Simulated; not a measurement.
A series of runs on SiC (F-43m).

It takes space group F-43m (No. 216, cubic). Conventional cell: a = 4.358 Å, b = 4.358 Å, c = 4.358 Å, α = 90.00°, β = 90.00°, γ = 90.00°. Nearest to Si lie 4 C at 1.89 Å. Nearest to C lie 4 Si at 1.89 Å. Farther neighbours are not listed.

```
Si C
1.0
     0.00000    2.17900    2.17900
     2.17900    0.00000    2.17900
     2.17900    2.17900    0.00000
Si C
1 1
Direct
  0.00000 0.00000 0.00000
  0.25000 0.25000 0.25000
```

The cell and positions come from the Crystallography Open Database and are kept as given unless a step says otherwise.

G0W0 on PBE, 10×10×10 mesh, hard PAW files, bands and screening cutoff raised together. Program: an electronic-structure code.

```csv
run,1000 / bands,G0W0 gap (eV)
"561 bands, 520 eV",1.783,2.375
"352 bands, 380 eV",2.841,2.355
"90 bands, 150 eV",11.11,2.192
```

Fit the values against 1000 / bands by a straight line and predict the withheld run, 189 bands, 250 eV (1000 / bands = 5.291). How good is the prediction?

Least squares: the means are x = 5.245 and y = 2.307 eV; Σ(x − x̄)(y − ȳ) = -1.023 and Σ(x − x̄)² = 52.18, so the slope is -0.01961.

G0W0: 2.410 −0.01961 x eV, with an r.m.s. residual of 0.000 eV. It predicts 2.306 eV; the run gave 2.306 eV, a miss of +0.000 eV, 0 % of the range of the series. The prediction is good.

The intercept estimates the gap at the basis limit on this mesh; the two highest rungs alone give 2.410 eV.

Limits: not at the basis limit.

Wall times in the study that this comes from, which may hold more runs than are used here (G0W0, PBE, SiC, 2 atoms, k-mesh 10×10×10, cutoff 820 eV, contour deformation), all on 1 × NVIDIA H100 80GB HBM3 (shared by up to 6 runs) with 3 threads of AMD EPYC 7R13 (Zen 3), shared host:

| empty bands | screening cutoff | wall time |
| --- | --- | --- |
| 86 | 150 eV | 40 s |
| 185 | 250 eV | 62 s |
| 348 | 380 eV | 1.8 min |
| 557 | 520 eV | 2.9 min |

[Paths, hosts, dates, memory and timing lines, banners, echoed tables and standing remarks are left out of the program output.]

[Logs are printed without paths, hosts, clocks, repeated set-up lines and the standing remarks that a program may print on its own settings, such as how far it seeks lower states.]

[Runs of the session that timed out or met a known fault of the program may be left out.]

[Cells called generated may have been cut or substituted from an entry of the Crystallography Open Database or the Materials Project.]

[Hosts, paths, dates, database ids (printed as entryN), source tags and the programs' standing remarks are cut or masked in the printed files.]
